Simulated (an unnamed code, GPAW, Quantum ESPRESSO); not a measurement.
# Angle-resolved view of monolayer MgWCl4O, part 7 of 7

Aim: the bands that angle-resolved photoemission would see on monolayer MgWCl4O, and the vacuum level. Spin–orbit coupling is left out of the bands unless a step names it.

unnamed code, Quantum ESPRESSO 7.5 and GPAW 26.7.0; DFT, LDA, plane-wave PAW, default files, scalar-relativistic (the session's first sound run).

So far, work function, upper face (eV): 5.04 in steps 3, 4 and 6.

## Step 9: GPAW, plane waves

This step: DFT, LDA, PAW datasets of GPAW, plane waves, scalar-relativistic (GPAW 26.7.0).

GPAW, with its own PAW datasets and plane waves, is a further check on the main run's cell.

run.py reads:

```python
import json
import numpy as np
from ase import Atoms
from ase.parallel import paropen
from gpaw import GPAW, PW, FermiDirac, Mixer, MixerDif, setup_paths

atoms = Atoms(['Cl', 'Cl', 'Mg', 'O', 'W', 'Cl', 'Cl'],
              cell=[[3.94592, 0.0, 0.0], [1.967122, 6.635269, 0.0], [0.0, 0.0, 19.031182]],
              scaled_positions=[[0.293349, 0.276075, 0.599358], [0.569987, 0.728097, 0.569402], [0.739176, 0.388276, 0.520809], [0.901919, 0.05953, 0.508251], [0.41942, 0.028678, 0.50137], [0.256398, 0.352202, 0.4371], [0.51654, 0.827121, 0.406216]],
              pbc=(True, True, False))
params = dict(mode=PW(500),
              xc='LDA',
              kpts={'size': (8, 4, 1), 'gamma': True},
              occupations=FermiDirac(0.02),
              nbands=-12,
              maxiter=200,
              txt='gs.txt',
              mixer=Mixer(0.05, 8, 80),
              poissonsolver={'dipolelayer': 'xy'})
atoms.calc = calc = GPAW(**params)
atoms.get_potential_energy()
ef = calc.get_fermi_level()
nk, ns = len(calc.get_ibz_k_points()), calc.get_number_of_spins()
out = dict(free=atoms.get_potential_energy(force_consistent=True), ef=ef, nel=calc.get_number_of_electrons(), cell=atoms.cell[:], frac=atoms.get_scaled_positions(wrap=False),
           eig=[[calc.get_eigenvalues(k, s) for k in range(nk)] for s in range(ns)], forces=atoms.get_forces(apply_constraint=False))
out['v'] = calc.get_electrostatic_potential().mean(axis=(0, 1))
out['site_potential'] = calc.get_atomic_electrostatic_potentials()
dos = calc.dos(shift_fermi_level=False)
e = ef + np.arange(-30, 12, 0.05)
out['e'], out['dos'] = e - ef, dos.raw_dos(e, width=0.12)
kpts = [[0.5, 0.0, 0.0], [0.458333, 0.0, 0.0], [0.416667, 0.0, 0.0], [0.375, 0.0, 0.0], ..., [0.46875, -0.46875, 0.0]]  # list cut here
bands = calc.fixed_density(kpts=kpts, symmetry='off', txt='bands.txt', convergence={'bands': -3})
out['band_e'] = [[bands.get_eigenvalues(k, s) for k in range(len(kpts))] for s in range(ns)]
bands.write('bands.gpw', mode='all')
with paropen('out.json', 'w') as f:
    json.dump(out, f, default=lambda a: a.tolist())
```

Launch:

```
$ OMP_NUM_THREADS=1 mpirun -n 4 gpaw python run.py > run.log
```

Numbers of over 12 decimals in the logs are rounded to 6 here.

What it wrote:

```text
__  _  _
 | _ |_)|_||  |
 |__||  | ||/\| - 26.7.0

units:  Angstrom and eV
cores:  4
OpenMP: True

Versions:

Paths:

Git-hashes:

OMP_NUM_THREADS: 1

Environment variables:
  GPAW_CPUPY:          False
  GPAW_DEBUG:          False
  GPAW_MPI_BACKEND:    cgpaw
  GPAW_MPI_OPTIONS:    None
  GPAW_NO_C_EXTENSION: False
  GPAW_NO_GPU_MPI:     False
  GPAW_TRACE:          False
  GPAW_USE_GPUS:       False

Input parameters:
  mode=PW(ecut=500.0),
  kpts=MonkhorstPack(size=(8, 4, 1), gamma=True),
  maxiter=200,
  mixer=Pulay(name='pulay', nmaxold=8, beta=0.05, weight=80, sigma=0.015, g_ss=None),
  nbands=-12,
  occupations=Occupations(name='fermi-dirac', width=0.02, fixmagmom=False),
  poissonsolver=PoissonSolver(dipolelayer='xy'),
  xc=XC(name='LDA')

Diagonalizing LCAO Hamiltonian
Converting LCAO to pw mode

               Cl
        Cl
              Mg
                Cl
       W Cl O

Atoms  # Å, Bohr magnetons
|   | symbol |        x |        y |         z |    initial magnetic moments |
|---|--------|----------|----------|-----------|-----------------------------|
| 0 |     Cl | 1.700605 | 1.831832 | 11.406491 | ( 0.0000,  0.0000,  0.0000) |
| 1 |     Cl | 3.681379 | 4.831119 | 10.836393 | ( 0.0000,  0.0000,  0.0000) |
| 2 |     Mg | 3.680516 | 2.576316 |  9.911611 | ( 0.0000,  0.0000,  0.0000) |
| 3 |      O | 3.676003 | 0.394998 |  9.672617 | ( 0.0000,  0.0000,  0.0000) |
| 4 |      W | 1.711411 | 0.190286 |  9.541664 | ( 0.0000,  0.0000,  0.0000) |
| 5 |     Cl | 1.704550 | 2.336955 |  8.318530 | ( 0.0000,  0.0000,  0.0000) |
| 6 |     Cl | 3.665273 | 5.488170 |  7.730771 | ( 0.0000,  0.0000,  0.0000) |

Unit cell  # Å
| periodic |        x |        y |         z |   lengths |    angles |
|----------|----------|----------|-----------|-----------|-----------|
|      yes | 3.945920 | 0.000000 |  0.000000 |  3.945920 | 90.000000 |
|      yes | 1.967122 | 6.635269 |  0.000000 |  6.920720 | 90.000000 |
|       no | 0.000000 | 0.000000 | 19.031182 | 19.031182 | 73.486777 |

Number of symmetries: 1
Symmetry operations  # r_c * U_cc + t_c -> r_c
|   | kind |            matrix            |
|---|------|------------------------------|
| 0 |  E   |  1, 0, 0,  0, 1, 0,  0, 0, 1 |

BZ-sampling:
  Number of BZ points: 32
  Number of IBZ points: 18

  Monkhorst-Pack size: [8, 4, 1]
  Monkhorst-Pack shift: [0.0625, 0.125, 0.0]

K-points  # in reciprocal-cell coordinates
|     |                                coordinates |     weight |
|-----|--------------------------------------------|------------|
|   0 | (  0.00000000,   0.00000000,   0.00000000) | 0.03125000 |
|   1 | (  0.00000000,   0.25000000,   0.00000000) | 0.06250000 |
|   2 | (  0.00000000,   0.50000000,   0.00000000) | 0.03125000 |
|   3 | (  0.12500000,  -0.25000000,   0.00000000) | 0.06250000 |
|   4 | (  0.12500000,   0.00000000,   0.00000000) | 0.06250000 |
|   5 | (  0.12500000,   0.25000000,   0.00000000) | 0.06250000 |
|   6 | (  0.12500000,   0.50000000,   0.00000000) | 0.06250000 |
|   7 | (  0.25000000,  -0.25000000,   0.00000000) | 0.06250000 |
|   8 | (  0.25000000,   0.00000000,   0.00000000) | 0.06250000 |
|   9 | (  0.25000000,   0.25000000,   0.00000000) | 0.06250000 |
| ... |                                            |            |
|  17 | (  0.50000000,   0.50000000,   0.00000000) | 0.03125000 |

Plane wave coefficients: 12681
Cutoff: 500.0 eV

Spin-components: 1 (collinear spins)
Bands:           41
Projectors:      36
Spin-degeneracy: 2
Datatype:        complex128

  Storage: CPU
  Wave functions: 149_571_936 bytes (37_392_984 per core)
  Projectors: 134_979_552 bytes (33_744_888 per core)

Parallelization:
  kpt:    4
  domain: 1
  band:   1

Density:
  Valence electrons: 58.0
  Components: 1
  Grid points: [ 21  36 100]
  Charge: 0.0  # |e|

Potential:
  Grid points: [ 21  36 100]

species:
  Cl:
    name:    Chlorine
    Z:       17.0
    valence: 7
    core:    10
    charge:  0.0  # [|e|]
    file:    Cl.LDA.gz
    compensation charges:
      type: gauss
      rc: 0.25  # [Å]
      lmax: 2
    cutoffs:
      filter: 1.40  # [Å]
      core: 1.49  # [Å]
    projectors
    | kind |    occ | energy [eV] | rcut [Å] |
    |------|--------|-------------|----------|
    |   3s |  2.000 |     -20.688 |    0.794 |
    |   3p |  5.000 |      -8.701 |    0.794 |
    |    s |        |       6.523 |    0.794 |
    |    p |        |      18.511 |    0.794 |
    |    d |        |       0.000 |    0.794 |

    Using partial waves for Cl as LCAO basis

  Mg:
    name:    Magnesium
    Z:       12.0
    valence: 10
    core:    2
    charge:  0.0  # [|e|]
    file:    Mg.LDA.gz
    compensation charges:
      type: gauss
      rc: 0.33  # [Å]
      lmax: 2
    cutoffs:
      filter: 1.86  # [Å]
      core: 0.54  # [Å]
    projectors
    | kind |    occ | energy [eV] | rcut [Å] |
    |------|--------|-------------|----------|
    |   2s |  2.000 |     -79.291 |    1.090 |
    |   3s |  2.000 |      -4.782 |    1.090 |
    |   2p |  6.000 |     -46.725 |    1.085 |
    |   3p |  0.000 |      -1.374 |    1.085 |
    |    d |        |       0.000 |    1.037 |

    Using partial waves for Mg as LCAO basis

  O:
    name:    Oxygen
    Z:       8.0
    valence: 6
    core:    2
    charge:  0.0  # [|e|]
    file:    O.LDA.gz
    compensation charges:
      type: gauss
      rc: 0.21  # [Å]
      lmax: 2
    cutoffs:
      filter: 1.17  # [Å]
      core: 0.83  # [Å]
    projectors
    | kind |    occ | energy [eV] | rcut [Å] |
    |------|--------|-------------|----------|
    |   2s |  2.000 |     -23.752 |    0.688 |
    |   2p |  4.000 |      -9.195 |    0.598 |
    |    s |        |       3.459 |    0.688 |
    |    p |        |      18.016 |    0.598 |
    |    d |        |       0.000 |    0.619 |

    Using partial waves for O as LCAO basis

  W:
    name:    Tungsten
    Z:       74.0
    valence: 14
    core:    60
    charge:  0.0  # [|e|]
    file:    W.LDA.gz
    compensation charges:
      type: gauss
      rc: 0.40  # [Å]
      lmax: 2
    cutoffs:
      filter: 2.36  # [Å]
      core: 3.02  # [Å]
    projectors
    | kind |    occ | energy [eV] | rcut [Å] |
    |------|--------|-------------|----------|
    |   5s |  2.000 |     -79.053 |    1.344 |
    |   6s |  2.000 |      -5.886 |    1.344 |
    |   5p |  6.000 |     -43.417 |    1.355 |
    |   6p |  0.000 |      -1.469 |    1.355 |
    |   5d |  4.000 |      -4.693 |    1.228 |
    |    d |        |      22.518 |    1.228 |

    Using partial waves for W as LCAO basis

Reference energy: -496047.762832  # eV

eigensolver:
  PPCG
  Converge bands: occupied
  niter=2

density mixing:
  Pulay-Mixer
  Linear mixing parameters: 0.05
  Old densities: 8
  Fourier metric: weight=80, sigma=0.015

occupation numbers:
  Fermi-Dirac:
    width: 0.0200  # eV

<gpaw.new.pw.poisson.DipoleLayerPWPoissonSolver object at 0x102e81404d70>
xc functional:
  name: None

convergence criteria:
- Maximum [total energy] change in last 3 cyles: 0.0005 eV / valence electron
- Maximum integral of absolute [dens]ity change: 0.0001 electrons / valence electron
- Maximum integral of absolute [eigenst]ate change: 4e-08 eV^2 / valence electron
maximum number of iterations: 200

SCF iterations
|iter     |      energy | eigst |  dens |
|---------|-------------|-------|-------|
|iter:   1|  -40.244067 | -0.01 |       |
|iter:   2|  -39.761545 | -1.30 | -1.16 |
|iter:   3|  -38.470747 | -1.31 | -1.22 |
|iter:   4|  -38.431030 | -2.40 | -1.48 |
|iter:   5|  -38.307034 | -2.01 | -1.52 |
|iter:   6|  -38.305173 | -2.89 | -1.88 |
|iter:   7|  -38.295163c| -3.00 | -1.99 |
|iter:   8|  -38.295288c| -3.68 | -2.54 |
|iter:   9|  -38.294836c| -3.93 | -2.69 |
|iter:  10|  -38.295016c| -4.13 | -2.94 |
|iter:  11|  -38.294814c| -4.52 | -3.04 |
|iter:  12|  -38.294831c| -5.03 | -3.32 |
|iter:  13|  -38.294814c| -5.21 | -3.43 |
|iter:  14|  -38.294812c| -5.61 | -3.95 |
|iter:  15|  -38.294813c| -5.89 | -4.05c|
|iter:  16|  -38.294813c| -6.23 | -4.31c|
|iter:  17|  -38.294811c| -6.48 | -4.41c|
|iter:  18|  -38.294811c| -6.81 | -4.61c|
|iter:  19|  -38.294810c| -7.02 | -4.69c|
|iter:  20|  -38.294810c| -7.36 | -5.21c|
|iter:  21|  -38.294811c| -7.53c| -5.34c|

Converged in 21 steps
Energy contributions relative to reference atoms: (reference = -496047.762832)

Energy contributions:
  Kinetic:          13.747927
  Coulomb:         -17.451723
  Zero:             -0.090136
  External:          0.000000
  Xc:              -34.493562
  Entropy:          -0.014633
  Spinorbit:         0.000000
  ----------------------------
  Free energy:     -38.302127
  Extrapolated:    -38.294811

dipole moment: (-4.367882, -25.094895, 0.021555)  # |e|*Ang

Fermi level: -2.296
Eigenvalues  # (at kpt = [0.000, 0.000, 0.000])
| band index |      eig [eV] | occ [0-2] |
|------------|---------------|-----------|
|          0 |       -78.544 |     2.000 |
|        ... |               |           |
|         22 |        -6.272 |     2.000 |
|         23 |        -6.025 |     2.000 |
|         24 |        -5.967 |     2.000 |
|         25 |        -5.895 |     2.000 |
|         26 |        -5.710 |     2.000 |
|         27 |        -5.443 |     2.000 |
|         28 |        -2.630 |     2.000 |
|         29 |        -2.555 |     2.000 |
|         30 |        -2.171 |     0.004 |
|         31 |         0.156 |     0.000 |
|         32 |         0.477 |     0.000 |
|         33 |         0.754 |     0.000 |
|         34 |         1.803 |     0.000 |
|         35 |         2.401 |     0.000 |
|         36 |         2.694 |     0.000 |
|         37 |         2.867 |     0.000 |
|        ... |               |           |
|         40 |         4.257 |     0.000 |

No gap
No difference between direct/indirect transitions
vacuum-level: 2.825  # V
Workfunctions: 5.046, 5.195 eV (top, bottom)

Forces  # eV/Ang
|        x |        y |        z |
|----------|----------|----------|
|  0.00249 | -0.02415 |  0.05535 |  # Cl   0
| -0.00147 |  0.00151 |  0.05165 |  # Cl   1
| -0.00664 |  0.01222 | -0.00134 |  # Mg   2
|  0.00992 | -0.09482 |  0.05861 |  # O    3
| -0.01110 |  0.04765 | -0.08969 |  # W    4
|  0.00754 | -0.00998 | -0.05122 |  # Cl   5
| -0.00010 |  0.06424 |  0.01878 |  # Cl   6

  Init:     3.459  # ╸
  Forces:   0.645  #

Max RSS: 577.457  # MiB
```

Hardware: 4 MPI ranks of Intel Xeon Platinum 8488C (Sapphire Rapids), shared host.

Numbers from this step:

```yaml
free_energy: -38.30 eV
fermi_energy: -2.296 eV
work_function_upper_face: 5.046 eV
work_function_lower_face: 5.195 eV
dos_at_the_fermi_level: 8.761 states/eV/cell
```

A(k,E), total over k along the path and E. Zero: Fermi level.

Values in eV⁻¹, 12 rows by 16 columns, each cell a mean:
```
1.01 1.20 1.92 2.61 2.72 2.82 1.90 1.01 1.40 2.12 2.64 2.63 1.92 1.57 1.54 1.09
1.61 1.69 1.69 1.16 1.05 1.02 1.19 1.64 1.72 1.56 1.12 1.07 1.57 1.32 1.21 1.57
0.98 0.90 1.03 1.95 2.19 1.84 1.51 0.95 0.89 1.22 2.12 1.92 1.12 0.92 0.93 0.97
1.65 0.78 0.11 0.11 0.13 0.14 0.59 1.51 0.49 0.10 0.12 0.11 0.11 0.39 1.20 1.66
0.91 1.74 1.97 1.31 1.27 1.72 1.51 1.05 1.95 1.81 1.19 1.45 2.13 2.21 1.43 0.89
0.17 0.28 0.71 1.39 1.45 1.03 0.72 0.19 0.36 0.89 1.51 1.25 0.57 0.20 0.15 0.16
0.09 0.09 0.11 0.12 0.12 0.11 0.10 0.09 0.10 0.11 0.12 0.11 0.11 0.10 0.09 0.09
1.51 1.78 1.86 1.75 1.66 1.69 1.64 1.57 1.83 1.86 1.70 1.76 1.94 2.01 1.75 1.47
3.53 3.51 4.09 5.06 5.37 5.03 4.46 3.52 3.59 4.36 5.24 4.99 4.05 3.43 3.29 3.53
3.21 2.98 3.18 2.95 2.80 3.03 3.30 3.15 2.94 3.24 2.85 3.00 3.28 3.03 3.22 3.25
3.19 3.27 2.78 2.66 2.84 2.93 2.97 3.23 3.28 2.55 2.75 2.77 2.89 3.33 3.35 3.22
1.09 1.09 1.55 1.04 0.88 0.78 0.86 1.08 1.24 1.46 0.94 0.97 1.32 1.31 1.02 1.09
```
Columns: k along the path (Å⁻¹) from 0 to 3.20 (not evenly spaced); rows upwards: E (eV) from -7.7 to 5.21.

Peaks of A(k,E) at the labelled points: for each region the eleven nearest the zero at most, each over 6 % of that point's highest, and the highest may be left out; weight and spread sum the levels within three half widths or 0.3 eV, so near peaks share levels. Peaks of the spectral function, the first 40 of 220 rows:

| point | weight on | E (eV) | A (1/eV) | weight near the peak | rms spread of levels (eV) |
| --- | --- | --- | --- | --- | --- |
| (½,0) | total | -4.46 | 4.834 | 3 | 0.233 |
| (½,0) | total | -4.16 | 4.649 | 1 | 0 |
| (½,0) | total | -3.6 | 6.857 | 3 | 0.101 |
| (½,0) | total | -3.46 | 5.554 | 3 | 0.101 |
| (½,0) | total | -3.08 | 4.403 | 1 | 0 |
| (½,0) | total | 0 | 4.033 | 1 | 0 |
| (½,0) | total | 1.18 | 4.061 | 1 | 0 |
| (½,0) | total | 1.7 | 4.086 | 1 | 0 |
| (½,0) | total | 2.62 | 4.06 | 1 | 0 |
| (½,0) | total | 3.68 | 4.19 | 1 | 0 |
| (½,0) | total | 4.06 | 4.213 | 1 | 0 |
| (½,0) | top | -4.46 | 1.916 | 1.11 | 0.226 |
| (½,0) | top | -4.16 | 1.592 | 0.341 | 0 |
| (½,0) | top | -3.6 | 2.376 | 0.966 | 0.096 |
| (½,0) | top | -3.46 | 1.573 | 0.966 | 0.096 |
| (½,0) | top | -3.08 | 1.014 | 0.222 | 0 |
| (½,0) | top | 0 | 0.515 | 0.127 | 0 |
| (½,0) | top | 1.18 | 0.145 | 0.033 | 0 |
| (½,0) | top | 1.7 | 0.19 | 0.044 | 0 |
| (½,0) | top | 2.62 | 0.785 | 0.194 | 0 |
| (½,0) | top | 3.68 | 1.166 | 0.282 | 0 |
| (½,0) | top | 4.06 | 0.952 | 0.224 | 0 |
| (½,0) | middle | -4.46 | 0.499 | 0.372 | 0.247 |
| (½,0) | middle | -4.16 | 0.632 | 0.135 | 0 |
| (½,0) | middle | -3.66 | 1.15 | 0.497 | 0.104 |
| (½,0) | middle | -3.46 | 0.875 | 0.497 | 0.104 |
| (½,0) | middle | -3.08 | 0.5 | 0.108 | 0 |
| (½,0) | middle | 0 | 1.47 | 0.363 | 0 |
| (½,0) | middle | 1.18 | 2.978 | 0.742 | 0 |
| (½,0) | middle | 1.7 | 2.386 | 0.585 | 0 |
| (½,0) | middle | 2.62 | 1.319 | 0.322 | 0 |
| (½,0) | middle | 3.68 | 1.477 | 0.353 | 0 |
| (½,0) | middle | 4.06 | 1.385 | 0.327 | 0 |
| (½,0) | bottom | -4.46 | 1.098 | 0.769 | 0.241 |
| (½,0) | bottom | -4.16 | 1.365 | 0.301 | 0 |
| (½,0) | bottom | -3.6 | 1.956 | 0.892 | 0.1 |
| (½,0) | bottom | -3.44 | 2.003 | 0.892 | 0.1 |
| (½,0) | bottom | -3.08 | 1.901 | 0.444 | 0 |
| (½,0) | bottom | 0 | 0.735 | 0.183 | 0 |
| (½,0) | bottom | 1.16 | 0.329 | 0.08 | 0 |

From the Fermi level. The planar mean, electrostatic potential by z:

| z (Å) | planar mean, electrostatic potential (eV) |
| --- | --- |
| 0 | 5.12 |
| 1 | 5.20 |
| 2 | 5.20 |
| 3 | 5.19 |
| 4 | 5.19 |
| 5 | 5.19 |
| 6 | 5.14 |
| 7 | 3.53 |
| 8 | -6.14 |
| 9 | -4.14 |
| 10 | -9.11 |
| 11 | -7.33 |
| 12 | 2.38 |
| 13 | 4.96 |
| 14 | 5.04 |
| 15 | 5.05 |
| 16 | 5.05 |
| 17 | 5.05 |
| 18 | 5.05 |

The DOS has structure finer than the step of the table below, so its rows give means over 1 eV, whole bins alone (the curve runs from -21.3 to 5.1 eV). Peaks (eV: height): -16.7: 8.44, -16.2: 9.22, -15.7: 8.37, -5.9: 8.46, -4.5: 9.22, -3.6: 13.8, 0.0: 8.76.

Table of DOS by E, zero at the Fermi level; means over each step:

| E (eV) | DOS (states/eV/cell) |
| --- | --- |
| -20 | 1.05 |
| -19 | 0.954 |
| -18 | 0 |
| -17 | 1.96 |
| -16 | 5.96 |
| -15 | 0.0879 |
| -14 | 0 |
| -13 | 0 |
| -12 | 0 |
| -11 | 0 |
| -10 | 0 |
| -9 | 0.217 |
| -8 | 0.928 |
| -7 | 2.92 |
| -6 | 6.71 |
| -5 | 6.53 |
| -4 | 8.11 |
| -3 | 4.57 |
| -2 | 0 |
| -1 | 0.0124 |
| 0 | 4.02 |
| 1 | 1.68 |
| 2 | 1.03 |
| 3 | 2.65 |
| 4 | 3.04 |

Levels are drawn here with a half width of 0.08 eV, so heights of A(k,E) don't compare between steps with other widths.

## Step 10: One cell, several programs

Each program ran the same cell and functional with its own potentials and basis. Levels are from each run's zero of energy.

| quantity | unnamed code | QE | GPAW |
| --- | --- | --- | --- |
| work function, upper face (eV) | 5.04 | 5.04 | 5.05 |
| level at (½,0) (eV) | 0.00 | 0.00 | 0.00 |
| level at (½,0) (eV) | 1.17 | 1.18 | 1.17 |
| level at (½,0) (eV) | 1.69 | 1.69 | 1.69 |
| level at (½,0) (eV) | 2.62 | 2.63 | 2.62 |
| level at Γ (eV) | -0.33 | -0.33 | -0.33 |
| level at Γ (eV) | -0.26 | -0.26 | -0.26 |
| level at Γ (eV) | 0.13 | 0.13 | 0.12 |
| level at Γ (eV) | 2.44 | 2.44 | 2.45 |
| level at (0,½) (eV) | -0.35 | -0.35 | -0.35 |
| level at (0,½) (eV) | 0.11 | 0.11 | 0.11 |
| level at (0,½) (eV) | 0.18 | 0.19 | 0.18 |
| level at (0,½) (eV) | 2.24 | 2.24 | 2.24 |

## Step 11: What came out

| Property | Result |
| --- | --- |
| work function | 5.04 eV (other face 5.19 eV) |
| W 5d centre of the filled part above −10 eV, from the plotted curve, layer 3 | -3.99 eV |

In words: The Fermi level of monolayer MgWCl4O lies 5.04 eV (other face 5.19 eV) below the vacuum. At 21.2 eV the valence spectrum has its highest listed peaks within 10.8 eV at 0.1 eV (W 5d), 3.6 eV (Cl 3p), 4.4 eV (Cl 3p) and 5.8 eV (Cl 3p). At 1486.7 eV the valence spectrum has its highest listed peaks within 13 eV at 0.1 eV (W 5d), 3.6 eV (Cl 3p), 4.5 eV (Cl 3p) and 5.8 eV (mixed, Cl 3p leading). The shell named is the one with most of the intensity, cross sections included, not always the one with most states there. In the main run, from 1486.7 eV towards hard X-rays the Cl 3s share grows by 14 points, as its cross section falls more slowly with photon energy than those of the shells it gains on. The plane-wave programs agree on the work function, upper face to 0.01 eV. Over the 12 levels in this table, those of QE differ from the unnamed code's by 0.003 eV on average and 0.006 eV at most, matching each to the nearest level within 0.3 eV. Over the 12 levels in this table, those of GPAW differ from the unnamed code's by 0.002 eV on average and 0.007 eV at most, matching each to the nearest level within 0.3 eV. The run has no spin polarisation and ends without a clear gap; magnetic or distorted states weren't searched for. The structure comes from a computed Materials Project entry, not from a measurement. The in-plane lattice is the parent's, not this functional's own. Small or evenly spaced maxima in the DOS and spectra can be ripples of the k-mesh. Spin–orbit coupling is left out, which matters for the heavy atoms here.

[Logs are printed without paths, hosts, clocks, repeated set-up lines and the standing remarks that a program may print on its own settings, such as how far it seeks lower states.]

[Hosts, paths, dates, database ids (printed as entryN), source tags and the programs' standing remarks are cut or masked in the printed files.]

[Maps of the electrostatic potential energy from the unnamed code leave out the sawtooth potential of an applied field or a dipole correction, so their vacuum need not be flat; work functions include it.]
